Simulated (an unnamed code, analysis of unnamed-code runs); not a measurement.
# A defect in a sheet: V_S (site 2) in monolayer SiS2

Question: what does V_S (site 2) cost in monolayer SiS2, which spin state does it take, and where do its states lie against the vacuum level? Model: a cell of 48 host atoms with 1 S taken out, with vacuum above and below.

Method: plane-wave PAW DFT, LDA; supercells relaxed in a periodic cell with vacuum, the primitive cell and the final single points with the Coulomb interaction cut along the normal, in the unnamed code.

## (1) The starting structure

The cell holds 47 atoms: 16 Si and 31 S. Cell: a = 11.576 Å, b = 14.972 Å, c = 33.000 Å, α = 90.0°, β = 90.0°, γ = 90.0°. It derives from SiS2 (SiS2 monolayer (from P2_1/c)), repeated 2×2×1. Vacuum lies along c. Nearest the centre at fractional (0.577, 0.615, 0.452): Si25 at 2.12 Å, Si38 at 2.13 Å, S42 at 3.37 Å, S43 at 3.38 Å, S20 at 3.38 Å, S18 at 3.54 Å, S34 at 3.55 Å, S29 at 3.62 Å.

As a file:

```xyz
47
Lattice="11.5757 0.0000 0.0000 0.0000 14.9723 0.0000 0.0000 0.0000 33.0000" Properties=species:S:1:pos:R:3
Si   -0.0392    7.4870   15.7251
Si    2.8547    1.7140   15.7251
Si    3.8776    3.7439   17.2749
Si    0.9837    5.4570   17.2749
S     0.7842    5.6044   15.1603
S     3.6781    3.5965   15.1603
S     0.8862    1.7290   14.9150
S     3.7801   -0.0142   14.9150
S     3.0542    1.8613   17.8397
S     0.1603    7.3396   17.8397
S     2.9522    5.4721   18.0850
S     0.0583    3.7289   18.0850
Si   -0.0392   14.9731   15.7251
Si    2.8547    9.2001   15.7251
Si    3.8776   11.2301   17.2749
Si    0.9837   12.9432   17.2749
S     0.7842   13.0906   15.1603
S     3.6781   11.0827   15.1603
S     0.8862    9.2151   14.9150
S     3.7801    7.4720   14.9150
S     3.0542    9.3475   17.8397
S     0.1603   14.8258   17.8397
S     2.9522   12.9582   18.0850
S     0.0583   11.2150   18.0850
Si    5.7486    7.4870   15.7251
Si    8.6426    1.7140   15.7251
Si    9.6654    3.7439   17.2749
Si    6.7715    5.4570   17.2749
S     6.5720    5.6044   15.1603
S     9.4660    3.5965   15.1603
S     6.6740    1.7290   14.9150
S     9.5679   -0.0142   14.9150
S     8.8420    1.8613   17.8397
S     5.9481    7.3396   17.8397
S     8.7400    5.4721   18.0850
S     5.8461    3.7289   18.0850
Si    5.7486   14.9731   15.7251
Si    8.6426    9.2001   15.7251
Si    9.6654   11.2301   17.2749
Si    6.7715   12.9432   17.2749
S     6.5720   13.0906   15.1603
S     9.4660   11.0827   15.1603
S     9.5679    7.4720   14.9150
S     8.8420    9.3475   17.8397
S     5.9481   14.8258   17.8397
S     8.7400   12.9582   18.0850
S     5.8461   11.2150   18.0850
```

The cell's shortest repeat is 11.6 Å.

## (2) The perfect sheet

One layer is cut from the bulk crystal and relaxed, atoms and in-plane cell, with the Coulomb interaction cut along the normal so that the layer doesn't feel its images.

The input, cell/input.yaml:

```yaml
crystal:
  lattice:
    - [5.879571, 0.0, 0.0]
    - [0.0, 7.946856, 0.0]
    - [0.0, 0.0, 27.019175]
  atoms:
    - { symbol: Si, position: [0.0, 1.0, 0.4731113] }
    - { symbol: Si, position: [0.5, 0.2290619, 0.4731113] }
    - { symbol: Si, position: [0.6631801, 0.5, 0.5268887] }
    - { symbol: Si, position: [0.1631801, 0.7290619, 0.5268887] }
    - { symbol: S, position: [0.1260317, 0.7613086, 0.448945] }
    - { symbol: S, position: [0.6260317, 0.4677533, 0.448945] }
    - { symbol: S, position: [0.1617956, 0.2180959, 0.444129] }
    - { symbol: S, position: [0.6617956, 0.010966, 0.444129] }
    - { symbol: S, position: [0.5371484, 0.2613086, 0.551055] }
    - { symbol: S, position: [0.0371484, 0.9677533, 0.551055] }
    - { symbol: S, position: [0.5013845, 0.7180959, 0.555871] }
    - { symbol: S, position: [0.0013845, 0.510966, 0.555871] }
  periodic: [true, true, false]
basis:
  ecutwfc: 420
  xc_grid: 2
hamiltonian:
  xc: lda
kpoints:
  mp_grid: { grid: [6, 4, 1] }
scf:
  occupations: { method: fermi_dirac, width: 0.02 }
  max_iter: 60
relax:
  f_tol: 0.005
  max_steps: 60
  cell: {}
output:
  forces: true
checkpoint:
  write: "../cell.run"
  compress: false
  write_wavefunctions: false
  write_every: 100000
```

Launch:

```console
$ dft run input.yaml --threads 4 --pin off --max-ram 15073MiB --backend cpu --events-out ev --progress --plain --runs-dir out
```

Numbers of over 12 decimals in the logs are rounded to 6 here.

The program printed:

```text
[... repeated set-up lines and file paths are left out, and long positions are rounded to six places ...]
Warning: crystal.periodic: the lattice vector that does not repeat stood 0.000° off the slab's normal, 27.019 Å along it as the deck builds it. [...]
crystal.periodic: the lattice vector that does not repeat stood 0.000° off the slab's normal, 27.019 Å along it as the deck builds it. [...]
Engine: dft, aarch64-unknown-linux-gnu
Pseudopotentials: kind: paw
Pseudopotential: Si, paw, valence charge 4, recommended cutoff 420 eV (normal), Si.paw
Pseudopotential: S, paw, valence charge 6, recommended cutoff 420 eV (normal), S.paw
Functional definition: SPW92
  exchange = slater_x
  correlation = pw_c
Crystal: 12 atoms, lattice volume = 1394.170 Å³
Basis set: ecut = 420 eV, 27283 PW (Γ), exchange–correlation on 80×108×400 points (8 copies of the dense FFT grid, shifted against one another)
Bands: 44, of which v1, the nominal top of the filled ones, is band 32 counted from 1 (31 counted from 0)
Symmetry: 4 space group operations
Space group: P21/c (ITA 14), of the structure as read, at distance tolerance 1.1e-4 Å
k-points: 12 of 24
Non-local potential: Si, projectors of the file, l = 0: 2, l = 1: 2, l = 2: 2
Non-local potential: S, projectors of the file, l = 0: 2, l = 1: 2, l = 2: 2
PAW form: soft (Blöchl's): semilocal exchange-correlation on the pseudo side does not see the compensation charge
PAW frozen core: Si, regenerated for the run's functional, and the local potential with it (the file was generated under x = pbe(κ = 0.804, μ = 0.219515), c = pbe(β = 0.066725))
PAW frozen core: S, regenerated for the run's functional, and the local potential with it (the file was generated under x = pbe(κ = 0.804, μ = 0.219515), c = pbe(β = 0.066725))
PAW one-centre angular grid: Si, 110 points (default); XC on 64 Gauss nodes
PAW one-centre angular grid: S, 110 points (default); XC on 64 Gauss nodes
Initial density: superposition of atomic densities (neutral atoms: chi_scale 0, normalization atom), corrected by the library's trained network
Initial wavefunctions: pseudopotential atomic-orbital guess
Functional: x = slater, c = lda
SCF iter   1: F=—  HF=-9398.076130 eV  |F-HF|=—  |Δ(HF+E_count)|=         —  Δρ=2.32e-3  dr2=7.50e-2  ethr=1.77e-3  ⟨swp⟩=14.1  Hψ=4112  notcnv=0  defer=4
preconditioner: auto → Resta (q_TF=auto, 1.633 Å⁻¹)  ε∞=1.6  [insulator: Δε(μ)=3.244 eV  Ē_g=9.959 eV  σ=0.020 eV  W_gap=1.00  n_scr=104 (ndim 8)  ℏωp=8.0 eV  f_vac=0.765  D(μ)=0.00/eV (n_scr^D=0)  ε∞_Penn≈1.6  vacuum switching on, ρ_ref=7.2e-3 e/Å³]
SCF iter   2: F=—  HF=-9398.056153 eV  |F-HF|=—  |Δ(HF+E_count)|=   2.00e-2  Δρ=1.04e-3  dr2=1.07e-2  ethr=1.17e-4  ⟨swp⟩=3.4  Hψ=1113  notcnv=0  defer=83
[...]
basis re-selected at this cell: Δ(F+E_penalty+E_count) = +1.713e-3 eV, ΔP = -0.006 N/m vs the last step (what re-selecting the basis moved, of the pressure what is left beyond the Pulay correction that the steps carried, after the strain that the cell walked [...]
SCF converged after 6 iterations
Free energy (F): -9398.142172 eV
Harris-Foulkes:  -9398.142172 eV  (|F-HF|=2.18e-11)
Internal energy: -9398.142172 eV  (E = F + TS)
E sigma→0 (E₀):  -9398.142172 eV
Fermi energy:    -5.036662 eV
--- Per-component energies (eV) ---
  E_band       = -759.513744
  E_kinetic    = 1031.858335
  E_local      = -51000.574411  (includes V_loc(G=0)·N_el)
  E_nonlocal   = 340.814767
  E_hartree    = 24908.799133
  E_xc         = -991.248793
  E_vxc        = -893.097421  (∫ρ·V_xc dr)
  E_paw        = -6495.366415  (= ΣΔE_a)
  E_vpaw       = -56.113452  (= ΣTr[D̂ρ^β])
  E_aug_tail   = 0.000032  (compensation charges beyond the density's cutoff)
  E_ewald      = 22806.012277
  E_core_change = 1.562903  (= ΣΔE_core)
  E_smearing   = -0.000000  (= −TS)
  E_closure    = -0.000000  (closes the sum)
  Σ components = -9398.142172   (vs F -9398.142172, Δ=0.00e0)
--- Forces (eV/Å), atoms counted from 1 ---
  atom   1  Si    -0.00047806     0.00073073    -0.00006463
  atom   2  Si    -0.00047806    -0.00073073    -0.00006463
  atom   3  Si     0.00047806     0.00073073     0.00006463
  atom   4  Si     0.00047806    -0.00073073     0.00006463
  atom   5  S      0.00017045    -0.00047505     0.00030281
  atom   6  S      0.00017045     0.00047505     0.00030281
  atom   7  S     -0.00005727    -0.00085584     0.00004963
  atom   8  S     -0.00005727     0.00085584     0.00004963
  atom   9  S     -0.00017045    -0.00047505    -0.00030281
  atom  10  S     -0.00017045     0.00047505    -0.00030281
  atom  11  S      0.00005727    -0.00085584    -0.00004963
  atom  12  S      0.00005727     0.00085584    -0.00004963
  max |Σ_I F_I| component: 8.67e-19 eV/Å
--- 2D stress c σ (N/m, compression-positive) ---
       -0.003583       0.000000       0.000000
        0.000000      -0.005354      -0.000000
        0.000000      -0.000000      -0.000000
  P = ½ c Tr σ = -0.0045 N/m
--- Relaxed structure (8 steps of the walk, 8 accepted, 1 SCFs on fresh bases) ---
  F+E_penalty+E_count = -9398.14217154 eV   max|allowed force component| = 8.558e-4 eV/Å   (the final SCF, on the basis selected at the relaxed cell)
  cell:  # Å, volume = 1292.8552 Å³
    - [5.787833, 0, 0]
    - [0, 7.486159, 0]
    - [0, 0, 29.8383533057]
  atoms:
    - { symbol: Si, position: [-0.006772, 1.000111, 0.426791] }
    - { symbol: Si, position: [0.493228, 0.228951, 0.426791] }
    - { symbol: Si, position: [0.669952, 0.500111, 0.478728] }
    - { symbol: Si, position: [0.169952, 0.728951, 0.478728] }
    - { symbol: S, position: [0.135493, 0.748638, 0.407860] }
    - { symbol: S, position: [0.635493, 0.480424, 0.407860] }
    - { symbol: S, position: [0.153111, 0.230957, 0.399641] }
    - { symbol: S, position: [0.653111, -0.001895, 0.399641] }
    - { symbol: S, position: [0.527688, 0.248638, 0.497658] }
    - { symbol: S, position: [0.027688, 0.980424, 0.497658] }
    - { symbol: S, position: [0.510069, 0.730957, 0.505877] }
    - { symbol: S, position: [0.010069, 0.498105, 0.505877] }
```

The job ended after 2 min (4 threads of Arm Neoverse V1, shared host; peak memory 2.1 GiB; 7.6 min of CPU time).

The in-plane vectors went from 5.880 and 7.947 Å, as in the bulk, to 5.788 and 7.486 Å; the layer is 3.17 Å thick between its outer atoms.

## (3) Does the sheet stay flat and symmetric?

The defect-free supercell is relaxed from atoms displaced by 0.08 Å at random. A buckling or a charge-density wave of the sheet itself would otherwise be counted to the defect.

The input, pristine.relax/input.yaml:

```yaml
crystal:
  lattice:
    - [11.5756663701, 0.0, 0.0]
    - [0.0, 14.9723176951, 0.0]
    - [0.0, 0.0, 15.0]
  atoms:
    - { symbol: Si, position: [-0.0033861129, 0.5000553645, 0.4483429332] }
    - { symbol: Si, position: [0.2466138871, 0.1144755855, 0.4483429332] }
    - { symbol: Si, position: [0.3349761629, 0.2500553645, 0.5516570668] }
    - { symbol: Si, position: [0.0849761629, 0.3644755855, 0.5516570668] }
[... 38 atom lines left out ...]
    - { symbol: S, position: [0.5765555581, 0.6154786829, 0.394335754] }
    - { symbol: S, position: [0.8265555581, 0.4990522671, 0.394335754] }
    - { symbol: S, position: [0.7638437767, 0.6243189519, 0.5893144498] }
    - { symbol: S, position: [0.5138437767, 0.9902119981, 0.5893144498] }
    - { symbol: S, position: [0.7550344919, 0.8654786829, 0.605664246] }
    - { symbol: S, position: [0.5050344919, 0.7490522671, 0.605664246] }
basis:
  ecutwfc: 420
  xc_grid: 2
hamiltonian:
  xc: lda
kpoints:
  mp_grid: { grid: [1, 1, 1] }
scf:
  occupations: { method: fermi_dirac, width: 0.01 }
  max_iter: 60
output:
  forces: true
relax:
  f_tol: 0.015
  max_steps: 100
  random_displacement: { amplitude: 0.08, seed: 2938 }
```

The program printed:

```text
[...]
Crystal: 48 atoms, lattice volume = 2599.718 Å³
Basis set: ecut = 420 eV, 50799 PW (Γ), exchange–correlation on 160×216×216 points (8 copies of the dense FFT grid, shifted against one another)
Bands: 176, of which v1, the nominal top of the filled ones, is band 128 counted from 1 (127 counted from 0)
Symmetry: 1 space group operations
k-points: 1
[...]
SCF iter   1: F=—  HF=-37590.487212 eV  |F-HF|=—  |Δ(HF+E_count)|=         —  Δρ=3.41e-3  dr2=3.01e-1  ethr=1.77e-3  ⟨swp⟩=8.0  Hψ=948  notcnv=0  defer=14
[...]
SCF iter   7: F=-37590.416509 eV  HF=-37590.416509 eV  |F-HF|=1.11e-7  |Δ(HF+E_count)|=   2.81e-6  Δρ=4.87e-6  dr2=1.12e-6  ethr=2.20e-9  ⟨swp⟩=4.0  Hψ=535  notcnv=0
SCF 1 converged in 7 iterations: F = -37590.416509 eV  dr2 = 1.12e-6
[...]
- { symbol: S, position: [0.077220, 0.114568, 0.394101] }
    - { symbol: S, position: [0.327257, -0.000726, 0.394134] }
    - { symbol: S, position: [0.264493, 0.123887, 0.589254] }
    - { symbol: S, position: [0.014206, 0.490928, 0.588111] }
    - { symbol: S, position: [0.254139, 0.365106, 0.605937] }
    - { symbol: S, position: [0.004035, 0.249897, 0.606560] }
    - { symbol: Si, position: [-0.002821, 0.999645, 0.448706] }
    - { symbol: Si, position: [0.247260, 0.614207, 0.447135] }
    - { symbol: Si, position: [0.333929, 0.749266, 0.551739] }
    - { symbol: Si, position: [0.084101, 0.863974, 0.552366] }
[...]
- { symbol: Si, position: [0.497079, 0.999558, 0.448622] }
    - { symbol: Si, position: [0.747372, 0.614314, 0.447309] }
    - { symbol: Si, position: [0.834057, 0.749349, 0.551882] }
    - { symbol: Si, position: [0.583971, 0.863868, 0.552276] }
[...]
- { symbol: S, position: [0.764077, 0.622823, 0.588261] }
    - { symbol: S, position: [0.514303, 0.990262, 0.589508] }
    - { symbol: S, position: [0.753668, 0.863873, 0.606976] }
    - { symbol: S, position: [0.503638, 0.748881, 0.606474] }
[key lines of the parts left out:]
SCF converged after 2 iterations
Free energy (F): -37592.342866 eV
Fermi energy:    -0.937070 eV
```

Wall time 33 s (4 threads); peak memory 1.6 GiB.

At the zone centre alone the symmetric supercell lies within 5 meV an atom of the primitive cell's dense mesh.

It ends 0.005 eV below the symmetric cell, so the symmetric sheet is kept as the host.

## (4) Band edges against the vacuum level

With the interaction cut along the normal, the potential far from the sheet is the zero of energy, so band edges and defect states of different cells share one scale, as long as a cell has no dipole along the normal.

The input, host/input.yaml:

```yaml
crystal:
  lattice:
    - [5.7878331851, 0.0, 0.0]
    - [0.0, 7.4861588475, 0.0]
    - [0.0, 0.0, 33.0]
  atoms:
    - { symbol: Si, position: [-0.0067722258, 1.0001107289, 0.4765195151] }
    - { symbol: Si, position: [0.4932277742, 0.2289511711, 0.4765195151] }
    - { symbol: Si, position: [0.6699523258, 0.5001107289, 0.5234804849] }
    - { symbol: Si, position: [0.1699523258, 0.7289511711, 0.5234804849] }
    - { symbol: S, position: [0.1354925466, 0.7486379039, 0.4594025228] }
    - { symbol: S, position: [0.6354925466, 0.4804239961, 0.4594025228] }
    - { symbol: S, position: [0.1531111162, 0.2309573658, 0.4519707973] }
    - { symbol: S, position: [0.6531111162, -0.0018954658, 0.4519707973] }
    - { symbol: S, position: [0.5276875534, 0.2486379039, 0.5405974772] }
    - { symbol: S, position: [0.0276875534, 0.9804239961, 0.5405974772] }
    - { symbol: S, position: [0.5100689838, 0.7309573658, 0.5480292027] }
    - { symbol: S, position: [0.0100689838, 0.4981045342, 0.5480292027] }
  periodic: [true, true, false]
basis:
  ecutwfc: 420
  xc_grid: 2
hamiltonian:
  xc: lda
kpoints:
  mp_grid: { grid: [2, 2, 1] }
  band_path: { path: [VBM, CBM], npoints: 1 }
scf:
  occupations: { method: fixed }
  max_iter: 60
output:
  forces: true
  eigenvalues: true
  write_potential: true
  volumetric_format: npy
```

The program printed:

```text
[...]
Crystal: 12 atoms, lattice volume = 1429.845 Å³
Basis set: ecut = 420 eV, 28021 PW (Γ), exchange–correlation on 80×108×450 points (8 copies of the dense FFT grid, shifted against one another)
Bands: 44, of which v1, the nominal top of the filled ones, is band 32 counted from 1 (31 counted from 0)
Symmetry: 4 space group operations
[...]
k-points: 4
[...]
SCF iter   1: F=—  HF=-9398.104104 eV  |F-HF|=—  |Δ(HF+E_count)|=         —  Δρ=2.26e-3  dr2=7.02e-2  ethr=1.77e-3  ⟨swp⟩=7.5  Hψ=973  notcnv=0  defer=39
[...]
SCF iter   7: F=-9398.084532 eV  HF=-9398.084532 eV  |F-HF|=2.31e-8  |Δ(HF+E_count)|=   7.43e-8  Δρ=1.54e-6  dr2=6.09e-8  ethr=1.56e-10  ⟨swp⟩=33.5  Hψ=2824  notcnv=0
SCF 1 converged in 7 iterations: F = -9398.084532 eV  dr2 = 6.09e-8
[...]
NSCF: frozen V_eff on 16 k-points
[...]
SCF converged after 7 iterations
Free energy (F): -9398.084532 eV
[...]
Internal energy: -9398.084532 eV  (E = F + TS)
E sigma→0 (E₀):  -9398.084532 eV
Fermi energy:    -6.651054 eV
[...]
--- Forces (eV/Å), atoms counted from 1 ---
  atom   1  Si     0.00753078     0.01091302     0.00848031
  atom   2  Si     0.00753078    -0.01091302     0.00848031
  atom   3  Si    -0.00753078     0.01091302    -0.00848031
  atom   4  Si    -0.00753078    -0.01091302    -0.00848031
  atom   5  S     -0.01403607    -0.01147419     0.01464922
  atom   6  S     -0.01403607     0.01147419     0.01464922
  atom   7  S      0.00402940    -0.02817294     0.00049166
  atom   8  S      0.00402940     0.02817294     0.00049166
  atom   9  S      0.01403607    -0.01147419    -0.01464922
  atom  10  S      0.01403607     0.01147419    -0.01464922
  atom  11  S     -0.00402940    -0.02817294    -0.00049166
  atom  12  S     -0.00402940     0.02817294    -0.00049166
  max |Σ_I F_I| component: 3.47e-18 eV/Å
--- Band table (eV) ---
[...]
[... further k-points left out ...]
  ° read free of the cell's end (the report's vacuum.weakly_bound_levels)
```

Run time: 57 s. Hardware: 4 threads; peak memory 1.8 GiB; 3.7 min of CPU time.

The band edges were searched for over the zone, on the density of this mesh. The valence top lies 6.58 eV and the conduction bottom 3.51 eV below the vacuum level: a gap of 3.07 eV.

(Part 1 of 3 ends here.)

[Logs are printed without paths, hosts, clocks, repeated set-up lines and the standing remarks that a program may print on its own settings, such as how far it seeks lower states.]

[Hosts, paths, dates, database ids (printed as entryN), source tags and the programs' standing remarks are cut or masked in the printed files.]

[Maps of the electrostatic potential energy from the unnamed code leave out the sawtooth potential of an applied field or a dipole correction, so their vacuum need not be flat.]
